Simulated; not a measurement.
# Mo_C in C (Fd-3m): charge-transition levels and formation energies

Wanted: the transition levels of a substitutional impurity in C (Fd-3m), from a cell of 128 host atoms with 1 C taken out and 1 Mo put in.

Main program and level: unnamed code; place-levels on PBEsol runs: charge-transition levels and formation energies with image-charge correction and potential alignment at the atomic sites; PAW set soft_1.

The experiments to compare with:

For C, diamond (bulk crystal), “Enhanced Electron Emission Performance and Air‐Surface Stability in ScO‐Terminated Diamond for Thermionic Energy Converters” (2024, pmc:11600692) quotes earlier work: band gap (experimental band gap used as input) 5.47 eV [Literature experimental gap used as input, no source or temperature given; indirect gap …].

## 1. The starting structure

The cell holds 128 atoms: 127 C and 1 Mo. Cell: a = 10.052 Å, b = 10.052 Å, c = 10.052 Å, α = 60.0°, β = 60.0°, γ = 60.0°. It derives from C (space group Fd-3m). Nearest the centre at fractional (0.500, 0.500, 0.500): Mo85 at 0.00 Å, C86 at 1.54 Å, C54 at 1.54 Å, C78 at 1.54 Å, C84 at 1.54 Å, C53 at 2.51 Å, C55 at 2.51 Å, C83 at 2.51 Å.

Known beforehand: the electronic dielectric constant, 5.87, and the static one, 5.87, from a response run on this crystal (DFPT, PBEsol) at that run's own cell.

The cell's shortest repeat is 10.1 Å.

## 2. Charge states

A transition level is the Fermi level at which two charge states cost the same, so each charge needs its own total energy, at its own relaxed structure.

Each atom starts 0.05 Å or so off its site in a random direction: a symmetric start keeps its symmetry, and would miss off-centre moves and Jahn–Teller distortions. Forces are taken at one point at (¼, ¼, ¼). The cell holds 1 electron more than the neutral one, with a uniform background that keeps it neutral on the whole. The electron count is odd, so at least one spin is unpaired; this run locks the moment at 1 μB.

The sampling was tested on the host first: at the k-points planned (1x1x1 shifted 0.25 0.25 0.25) its energy lies 0.034 eV an atom from the dense-mesh value, so the final energies take a denser sampling.

One of the inputs; charge, spin and start change from state to state.

The input, qm1_M1.relax_smeared/input.yaml:

```yaml
crystal:
  lattice:
    - [0.0, 7.10752372, 7.10752372]
    - [7.10752372, 0.0, 7.10752372]
    - [7.10752372, 7.10752372, 0.0]
  atoms:
    - { symbol: C, position: [0.0, 0.0, 0.0] }
    - { symbol: C, position: [0.0625, 0.0625, 0.0625] }
[... 50 atom lines left out ...]
    - { symbol: C, position: [0.25, 0.5, 0.5] }
    - { symbol: C, position: [0.3125, 0.5625, 0.5625] }
    - { symbol: C, position: [0.25, 0.5, 0.75] }
    - { symbol: C, position: [0.3125, 0.5625, 0.8125] }
[... 4 atom lines left out ...]
    - { symbol: C, position: [0.25, 0.75, 0.5] }
[... 15 atom lines left out ...]
    - { symbol: C, position: [0.5, 0.25, 0.5] }
    - { symbol: C, position: [0.5625, 0.3125, 0.5625] }
    - { symbol: C, position: [0.5, 0.25, 0.75] }
    - { symbol: C, position: [0.5625, 0.3125, 0.8125] }
[... 2 atom lines left out ...]
    - { symbol: C, position: [0.5, 0.5, 0.25] }
    - { symbol: C, position: [0.5625, 0.5625, 0.3125] }
    - { symbol: Mo, position: [0.5, 0.5, 0.5] }
    - { symbol: C, position: [0.5625, 0.5625, 0.5625] }
    - { symbol: C, position: [0.5, 0.5, 0.75] }
[... 3 atom lines left out ...]
    - { symbol: C, position: [0.5, 0.75, 0.25] }
    - { symbol: C, position: [0.5625, 0.8125, 0.3125] }
    - { symbol: C, position: [0.5, 0.75, 0.5] }
[... 15 atom lines left out ...]
    - { symbol: C, position: [0.75, 0.25, 0.5] }
[... 5 atom lines left out ...]
    - { symbol: C, position: [0.75, 0.5, 0.25] }
[... 1 atom line left out ...]
    - { symbol: C, position: [0.75, 0.5, 0.5] }
[... 10 atom lines left out ...]
    - { symbol: C, position: [0.8125, 0.8125, 0.8125] }
  host:
    repeats: [4, 4, 4]
    atoms:
      - { symbol: C, position: [0.0, 0.0, 0.0] }
      - { symbol: C, position: [0.25, 0.25, 0.25] }
total_charge: -1
basis:
  ecutwfc: 420
  xc_grid: 2
hamiltonian:
  xc: pbesol
  pseudopotentials: { kind: paw, paw: { folder: soft_1 }, xc_functional: pbe }
kpoints:
  mp_grid: { grid: [1, 1, 1], shift: [0.25, 0.25, 0.25] }
magnetization:
  spin_polarized: true
  initial_magnetization: 1
  spin_locking: { lock_magnetization: hard }
scf:
  occupations: { method: fermi_dirac, width: 0.01 }
  max_iter: 100
output:
  forces: true
  charged_corrections:
    epsilon: 5.87
    static_epsilon: 5.87
    defect_position: [0.5, 0.5, 0.5]
relax:
  f_tol: 0.02
  max_steps: 80
  random_displacement: { amplitude: 0.05, seed: 6423 }
checkpoint:
  write: "../qm1_M1.relax_smeared.run"
  compress: false
  write_wavefunctions: true
  write_every: 100000
```

Started as:

```console
$ dft run input.yaml --threads 4 --pin off --max-ram 7536MiB --backend cpu --events-out ev --progress --plain --runs-dir out
```

Defect states can disperse in a cell of this size, so the energy is taken again at a 2×2×2 shifted mesh, on the relaxed structure.

The run of this state that the levels use, under PBEsol:

The input, qm1_M1.point/input.yaml:

```yaml
crystal:
  checkpoint: "../qm1_M1.relax_smeared.run"
  host: checkpoint
total_charge: -1
basis:
  ecutwfc: 420
  xc_grid: 2
hamiltonian:
  xc: pbesol
  pseudopotentials: { kind: paw, paw: { folder: soft_1 }, xc_functional: pbe }
kpoints:
  mp_grid: { grid: [2, 2, 2], shift: [0.5, 0.5, 0.5] }
magnetization:
  spin_polarized: true
  initial_magnetization: 1
  spin_locking: { lock_magnetization: hard }
scf:
  occupations: { method: fermi_dirac, width: 0.01 }
  max_iter: 100
output:
  forces: true
  eigenvalues: true
  charged_corrections:
    epsilon: 5.87
    static_epsilon: 5.87
    defect_position: [0.5, 0.5, 0.5]
  eigenstates: { localisation: true }
  populations: true
  efg: {}
checkpoint:
  read: "../qm1_M1.relax_smeared.run"
  write: "../qm1_M1.point.run"
  compress: false
  write_wavefunctions: false
  write_every: 100000
```

Relaxations under PBEsol at one point at (¼, ¼, ¼); times on 4 threads of Arm Neoverse V2, shared host:

```csv
charge,moment (μB),occupations,outcome,steps,largest displacement against the far atoms (Å),time
−1,1,fixed,not converged,1,-,5.1 min
−1,1,fermi-dirac,converged,8,0.31,5.4 min
0,0,fixed,not converged,1,-,95 s
0,0,fermi-dirac,converged,6,0.32,1.8 min
0,2,fixed,converged,6,0.32,3 min
+1,1,fixed,converged,45,0.38,20 min
```

Single points under PBEsol at a 2×2×2 shifted mesh; times on 4 threads of Arm Neoverse V2, shared host:

| charge | moment (μB) | occupations | outcome | time |
| --- | --- | --- | --- | --- |
| −1 | 1 | fermi-dirac | converged | 2.9 min |
| 0 | 0 | fermi-dirac | converged | 2 min |
| 0 | 2 | fermi-dirac | converged | 3.8 min |
| +1 | 1 | fermi-dirac | converged | 3.4 min |

Distances (Å) from Mo85 to the nearest atoms after relaxation with PBEsol:

```csv
charge,moment (μB),1.,2.,3.,4.,5.,6.
−1,1,C 1.85,C 1.85,C 1.85,C 1.85,C 2.55,C 2.56
0,0,C 1.85,C 1.85,C 1.85,C 1.86,C 2.54,C 2.55
0,2,C 1.85,C 1.85,C 1.85,C 1.87,C 2.55,C 2.55
+1,1,C 1.82,C 1.82,C 1.85,C 1.99,C 2.28,C 2.28
```

## 3. Levels against the band edges, PBEsol

A charged cell interacts with its images and the background, and its potential has another zero than the host's. place-levels removes the first by a point-charge model, screened by the static dielectric constant since the ions have relaxed around the charge, and the second by comparing potentials at atoms far from the defect.

The host is a run of the defect-free crystal in the same cutoffs, grids and k-points, so that basis and sampling errors cancel in part in the differences. The host is run in a cell of 2 atoms on a matching mesh. Its band edges are searched through the zone by a band path, so the gap is smaller than, or equal to, that on the mesh. Chemical potentials are energies per atom of C (diamond) and Mo (bcc), run with the same functional and cutoff. Carbon is taken as diamond, which semilocal functionals can put about 0.1 eV an atom over graphite.

The input, levels.point.yaml:

```yaml
host:
  run: host.point.run
states: [qm1_M1.point.run, q0.point.run, q0_M2.point.run, qp1_M1.point.run]
geometry_from:
  qm1_M1.point.run: qm1_M1.relax_smeared.run
  q0.point.run: q0.relax_smeared.run
  q0_M2.point.run: q0_M2.relax.run
  qp1_M1.point.run: qp1_M1.relax.run
  host.point.run: host.relax.run
chemical_potentials:
  C:
    energy: -246.668769
    dataset: "<sha256 of the dataset>"
  Mo:
    energy: -4897.504667
    dataset: "<sha256 of the dataset>"
epsilon: 5.87
static_epsilon: 5.87
vertical:
  - { from: qm1_M1.point.run, to: qm1_M1.point_neutral.run }
  - { from: qp1_M1.point.run, to: qp1_M1.point_neutral.run }
```

Started as:

```console
$ dft place-levels levels.point.yaml -- --threads 4 --pin off --max-ram 7536MiB
```

Numbers of over 12 decimals in the logs are rounded to 6 here.

What it wrote:

```text
[... repeated set-up lines and file paths are left out, and long positions are rounded to six places ...]
(+1/0) 0.334 eV above the valence edge, 3.686 eV under the conduction edge
(0/-1) 3.159 eV above the valence edge, 0.861 eV under the conduction edge
formation energy of charge +1: +12.365 eV with the Fermi level at the valence edge
formation energy of charge 0: +12.699 eV with the Fermi level at the valence edge
formation energy of charge -1: +15.858 eV with the Fermi level at the valence edge
vertical -1 to 0: no energy, since no alignment is typed
  the change from vertical[0].from (qm1_M1.point.run) to vertical[0].to (qm1_M1.point_neutral.run): by its potential at epsilon 5.87 it stands at 0.511 0.509 0.509, with an rms radius of about 1.7 Å (1.0 1.0 1.0 Å across the planes of the cell's vectors); [...]
vertical +1 to 0: no energy, since no alignment is typed
  the change from vertical[1].from (qp1_M1.point.run) to vertical[1].to (qp1_M1.point_neutral.run): by its potential at epsilon 5.87 it stands at 0.496 0.507 0.497, with an rms radius of about 1.5 Å (0.9 0.7 0.9 Å across the planes of the cell's vectors); [...]
  edges by pbesol, gap 4.020 eV; the host is sampled to repeats of 20.10 Å
  the defect's cells are sampled to repeats of 20.10 Å, like sampling
  charge +1: -36225.6068 eV with its correction of +0.727 eV, at epsilon 5.87, aligned at sites: +0.3310 eV, mean over 41 atomic sites at or beyond 5.03 Å from the defect at [0.5000, 0.5000, 0.5000], with +0.000001 for the charge's moments and without [...]
  charge 0: +0.000 eV for its dipole among its images, +0.000 omitted
  charge -1: -36195.0457 eV with its correction of +0.005 eV, at epsilon 5.87, aligned at sites: +0.3908 eV, mean over 41 atomic sites at or beyond 5.03 Å from the defect at [0.5000, 0.5000, 0.5000], with +0.000000 for the charge's moments and without [...]
  states[0] (qm1_M1.point.run): levels filled in part (TS 0.002 eV): its energy is of no whole electron's
  charge 0: states[1] (q0.point.run) stands 0.528 eV higher, with a moment of 0.00 μB against 2.00
  states[1] (q0.point.run): levels filled in part (TS 0.010 eV): its energy is of no whole electron's
  of states[0] (qm1_M1.point.run): its alignment with the host at atomic sites is doubtful: the mean over the far sites moves by +0.0625 eV from their farther parts to their nearer, more than 0.05 eV. [...]
  vertical[0].from (qm1_M1.point.run): levels filled in part (TS 0.002 eV): its energy is of no whole electron's
  vertical[0].to (qm1_M1.point_neutral.run): levels filled in part (TS 0.010 eV): its energy is of no whole electron's
  vertical[1].to (qp1_M1.point_neutral.run): levels filled in part (TS 0.017 eV): its energy is of no whole electron's
```

The job ended after 0.57 s (4 threads of Arm Neoverse V2, shared host).

Levels between the charges placed, in eV above the valence top:

```
        gap (eV)  (+1/0)  (0/−1)
PBEsol      4.02    0.33    3.16
```

Corrections by state:

```
charge  moment (μB)  image terms and alignment (eV)  band filling (eV)  ε used  over the lowest of its charge, as the program ranks them, band filling apart (eV)
    +1          1.0                           0.727                  -    5.87                                                                              0.000
     0          2.0                           0.000                  -       -                                                                              0.000
    −1          1.0                           0.005                  -    5.87                                                                              0.000
     0          0.0                           0.000                  -       -                                                                              0.528
```

The charged structures listed were also run neutral, and place-levels reads from each pair, by the potential or the spins, how wide the charge is by which they differ; that can be the carrier of either run.

| charge | rms radius (Å) | spread where it is widest against the cell (Å) | wide from (Å) | reading |
| --- | --- | --- | --- | --- |
| +1 | 1.5 | 0.91 | 1.42 | narrow |
| −1 | 1.7 | 1.00 | 1.42 | narrow |

The neutral runs of these pairs need not share the spin of the lowest neutral state, and very wide values only mean spread over the cell.

From the program's caveats on the states, each cut to its opening words:

- charge −1 (1 μB): its alignment with the host at atomic sites is doubtful: the mean over the far sites moves by +0.0625 eV from their farther parts to their nearer, more than [...]

Chemical potentials of the elements' reference phases, run alike. Formation energy by charge state (elemental references; gap 4.02 eV):

```
charge  at valence top (eV)  at conduction bottom (eV)  correction included (eV)
    +1                12.37                      16.38                      0.73
     0                12.70                      12.70                      0.00
    −1                15.86                      11.84                      0.00
```

(Fermi level (eV), lowest formation energy (eV)): (0.00, 12.37), (0.37, 12.70), (0.73, 12.70), (1.10, 12.70), (1.46, 12.70), (1.83, 12.70), (2.19, 12.70), (2.56, 12.70), (2.92, 12.70), (3.29, 12.57), (3.65, 12.20), (4.02, 11.84)

## 4. Summary of results

```yaml
gap_of_the_host: 4.02 eV (PBEsol)
level_plus_1_over_0: 0.33 eV above the valence top
level_0_minus_1: 3.16 eV above the valence top
lowest_of_the_charges_placed_just_above_the_valence_top_0p02_ev: +1
lowest_of_the_charges_placed_just_below_the_conduction_bottom_0p02_ev: −1
lowest_formation_energy_at_mid_gap_of_the_charges_run_elemental_references: 12.70 eV
```

Of the charges placed (−1, 0 and +1), the lowest changes at 0.33 eV (+1/0) and 3.16 eV (0/−1) above the valence top, in a gap of 4.02 eV. (+1/0) lies nearer to a band edge than the share of the finite-size correction in it (0.73 eV), and that correction holds for a localised charge alone. Charges above +1 and below −1 were not placed, so these runs say nothing of levels that involve them. States placed: +1 at 1 μB; 0 at 2 μB and 0 μB; −1 at 1 μB. Other spin states or structures, where not listed, weren't placed. Mo is taken at its element; compounds, which aren't counted here, bound the chemical potentials and would shift these formation energies. The program doubts the alignment of potentials for at least one state, a sign that the cell is small. Keep in mind: PBEsol makes the gap too small and tends to spread out bound carriers; force components of up to 0.41 eV/Å remain in a run at the final settings.

Comparison with the measured values:

```
                             quantity  measured           PBEsol
band gap (least gap of the host) (eV)      5.47  4.02 (-1.45 eV)
```

Measured values from pmc:11600692 (2024).

Verdict: The band gap is off by -1.45 eV: a clear miss. Local and semilocal functionals usually give gaps below the measured ones. Zero-point and thermal motion shift the measured gap.

[Logs are printed without paths, hosts, clocks, repeated set-up lines and the standing remarks that a program may print on its own settings, such as how far it seeks lower states.]

[Hosts, paths, dates, database ids (printed as entryN), source tags and the programs' standing remarks are cut or masked in the printed files.]

[Where a table of states has a column of steps, it counts the stored structures, which are thinned; the runs took as many ionic steps or more.]

[A defect's name tells the site on which it was built; relaxed atoms can leave that site.]

[For some hosts the program warned that the k-mesh of the response run may be too coarse for force constants and the static dielectric constant; such warnings are not shown here.]
